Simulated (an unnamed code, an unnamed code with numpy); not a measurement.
# TlBr: doping and the phonons, part 3 of 3

Does heavy doping soften TlBr?

unnamed code; DFT PBE, scalar-relativistic, plane waves, PAW.

So far. Step 9 (Ground state, charge 0 e/cell): Against step 2 (now occupations Fermi-Dirac, smearing width 0.1 eV and charge 0 e/cell), the free energy stays within 0.05 meV an atom and the gap on the ground-state mesh stays at 1.86 eV. Step 12 (Phonons, charge 0.02 e/cell): On this path the spectrum ends at 104 cm⁻¹ (at X). No branch goes imaginary on this path.

## Step 16: Phonons, charge 0.2 e/cell

Contents of input.yaml:

```yaml
crystal:
  lattice:
    - [3.98, 0.0, 0.0]
    - [0.0, 3.98, 0.0]
    - [0.0, 0.0, 3.98]
  atoms:
    - { symbol: Tl, position: [0.0, 0.0, 0.0] }
    - { symbol: Br, position: [0.5, 0.5, 0.5] }
total_charge: 0.2
kpoints:
  mp_grid: { grid: [8, 8, 8] }
hamiltonian:
  xc: pbe
scf:
  occupations: { method: fermi_dirac, width: 0.1 }
  n_extra_bands: 8
output:
  eigenvalues: true
phonons:
  method: dfpt
  qmesh: [2, 2, 2]
  temperatures: { t_max: 1000, t_step: 50 }
  qpath:
    path:
      - [[0.0, 0.0, 0.0], [0.0, 0.5, 0.0], [0.5, 0.5, 0.0], [0.0, 0.0, 0.0], [0.5, 0.5, 0.5], [0.0, 0.5, 0.0]]
      - [[0.5, 0.5, 0.5], [0.5, 0.5, 0.0]]
    npoints: 10
```

Launch:

```sh
> dft run input.yaml --threads 4 --pin off --max-ram 8192MiB --backend cpu --events-out ev --progress --plain --runs-dir out
```

Numbers of over 12 decimals in the logs are rounded to 6 here.

Log:

```text
[...]
Crystal: 2 atoms, lattice volume = 63.045 Å³
Basis set: ecut = 420 eV, 1237 PW (Γ), exchange–correlation on 54×54×54 points (8 copies of the dense FFT grid, shifted against one another)
Bands: 18, of which v1, the nominal top of the filled ones, is band 10 counted from 1 (9 counted from 0)
Symmetry: 48 space group operations
k-points: 35 of 512
[...]
k-point 34: bands = [... 6 lower, 2.4776, 3.1540, 3.1540, 3.1540, 7.3878, 7.3878, 7.3878, 17.9847, ... 4 higher]
[...]
ASR residual: 6.346e-5 → 0.000e0 eV/Å²; symmetrization residual: 4.934e-5 eV/Å²
  ASR residual per site (eV/Å²): 6.35e-5 2.85e-5
  Γ frequencies (cm⁻¹): 0.00 0.00 0.00 30.40 30.40 30.40
--- Phonons (arbitrary-q DFPT): 4 irreducible q on the 2×2×2 mesh ---
[...]
interpolated dispersion: 62 rows × 6 modes
[...]
[key lines of the parts left out:]
SCF converged after 10 iterations
Free energy (F): -14229.991799 eV
Fermi energy:    4.822495 eV
```

It took 20 s on 4 threads of Arm Neoverse V2, shared host; peak memory 0.58 GiB; 77 s of CPU time.

No LO-TO term. Phonon branches along the path, in cm⁻¹:

| point | branch 1 | branch 2 | branch 3 | branch 4 | branch 5 | branch 6 |
| --- | --- | --- | --- | --- | --- | --- |
| Γ | 0 | 0 | 0 | 30 | 30 | 30 |
| halfway | 13 | 13 | 35 | 35 | 46 | 61 |
| X | 16 | 16 | 41 | 41 | 64 | 81 |
| halfway | 13 | 30 | 33 | 50 | 59 | 74 |
| M | 10 | 23 | 39 | 39 | 67 | 67 |
| halfway | 13 | 34 | 38 | 40 | 58 | 59 |
| Γ | 0 | 0 | 0 | 30 | 30 | 30 |
| halfway | 34 | 34 | 35 | 58 | 58 | 58 |
| R | 42 | 42 | 42 | 82 | 82 | 82 |
| halfway | 30 | 31 | 46 | 57 | 59 | 74 |
| X | 16 | 16 | 41 | 41 | 64 | 81 |
| jump to R | 42 | 42 | 42 | 82 | 82 | 82 |
| halfway | 30 | 41 | 41 | 60 | 74 | 74 |
| M | 10 | 23 | 39 | 39 | 67 | 67 |

The phonon branches as a text plot (rows in cm⁻¹):

```
     80 |      ****                          *****     *****
     76 |          *                        *    *** **     *
     73 |     *     *                               *      * *
     70 |            **                    *      *           **
     66 |    *        *****                        *        *   *
     63 |      ***   *     **            **        *    **
     59 |   *     ***        *          *           *  *     *
     56 |     *              *                      ***
     53 |    *                *        *
     49 |          *                                 *
     46 |  **     * **         *     **             ***
     42 |       **    *   ***                *******   ****** *
     39 | *   ** **   ********  *   *      **    **        * ****
     36 |   **     * *       **         ***       **        *
     32 |***        *      ** **** *   *           **          *
     29 |* *        **    *    *  *  **             *        *
     26 |          *  * **           **              *          *
     22 | *       *    *        *   *                 *       *
     19 |                       *   *                  *
     15 |    *******                                    **     *
     12 |*  *       *** ******** * *                            *
      8 |  *           *        *
      5 | *                      *
      2 |*                        *
         Γ      X      M          Γ            R        X|R     M
```

Between step 4 and this run (charge 0.2 e/cell) the value for the highest frequency moves from 96 cm⁻¹ to 81 cm⁻¹ (-16 %).

## Step 17: The series

This step: DFT PBE, scalar-relativistic, plane waves, PAW (unnamed code with numpy post-processing).

At the cell of the ground state; adiabatic phonons, no LO-TO term. Series, by row:

| cell charge x on a uniform background (positive: holes) (e/cell) | carriers (cm^-3) | pressure change (GPa) | gap between the band sets (eV) | Fermi level - valence top (eV) | largest force component (eV/Å) | highest Γ mode (cm⁻¹) | lowest optical Γ mode (cm⁻¹) | lowest mode off Γ (cm⁻¹) |
| --- | --- | --- | --- | --- | --- | --- | --- | --- |
| -0.2 | 3.17e21 | -0.337 | 1.816 | 2.607 | 0 | 50.3 | 50.3 | 20.7 |
| -0.08 | 1.27e21 | -0.156 | 1.839 | 2.387 | 0 | 43.5 | 43.5 | 16 |
| -0.02 | 3.17e20 | -0.04 | 1.852 | 2.097 | 0 | 39.8 | 39.8 | 14.9 |
| 0 | 0 | 0 | 1.855 | - | 0 | 36.9 | 36.9 | 13.1 |
| 0.02 | 3.17e20 | -0.056 | 1.869 | 0.0296 | 0 | 36.6 | 36.6 | 13 |
| 0.08 | 1.27e21 | -0.194 | 1.911 | -0.1402 | 0 | 34.9 | 34.9 | 12.3 |
| 0.2 | 3.17e21 | -0.48 | 1.995 | -0.2728 | 0 | 30.4 | 30.4 | 10 |

The frequency by cell charge x on a uniform background (positive: holes):

| cell charge x on a uniform background (positive: holes) (e/cell) | highest Γ mode (cm⁻¹) | lowest optical Γ mode (cm⁻¹) | lowest mode off Γ (cm⁻¹) |
| --- | --- | --- | --- |
| -0.200 | 50.3 | 50.3 | 20.7 |
| -0.080 | 43.5 | 43.5 | 16 |
| -0.020 | 39.8 | 39.8 | 14.9 |
| 0.000 | 36.9 | 36.9 | 13.1 |
| 0.020 | 36.6 | 36.6 | 13 |
| 0.080 | 34.9 | 34.9 | 12.3 |
| 0.200 | 30.4 | 30.4 | 10 |

## Step 18: What came out

```yaml
cell_charge_x_on_a_uniform_background_positive_holes_e_cell_first_and_last: -0.2 and 0.2
pressure_change_gpa_first_and_last: -0.337 and -0.48
gap_between_the_band_sets_ev_first_and_last: 1.816 and 1.995
fermi_level_valence_top_ev_first_and_last: 2.607 and -0.2728
highest_gamma_mode_cm_minus1_first_and_last: 50.3 and 30.4
lowest_optical_gamma_mode_cm_minus1_first_and_last: 50.3 and 30.4
lowest_mode_off_gamma_cm_minus1_first_and_last: 20.7 and 10
```

**Reading.** With electrons at 3.2e21 cm⁻³ the highest zone-centre frequency rises by 36.3 %. With holes at 3.2e21 cm⁻³ the highest zone-centre frequency falls by 17.6 %. The highest zone-centre frequency goes from 37 to 30 cm⁻¹ at the last point. The lowest frequency off the zone centre on the q-mesh goes from 13 to 10 cm⁻¹ at the last point. Frequencies are ranked by size, not followed by pattern, so where modes cross a single mode can soften far more than these figures show. The ions stay at the places of the neutral crystal. The added charge is neutralised by a uniform background, so no dopant atoms are present, and the pressure of such a cell depends on that convention. Spin–orbit coupling is left out, which can shift and split bands of the heavier elements.

[Launcher and loader lines and one remark on files are left out of these logs.]

[Logs are printed without paths, hosts, clocks, repeated set-up lines and the standing remarks that a program may print on its own settings, such as how far it seeks lower states.]

[Hosts, paths, dates, database ids (printed as entryN), source tags and the programs' standing remarks are cut or masked in the printed files.]
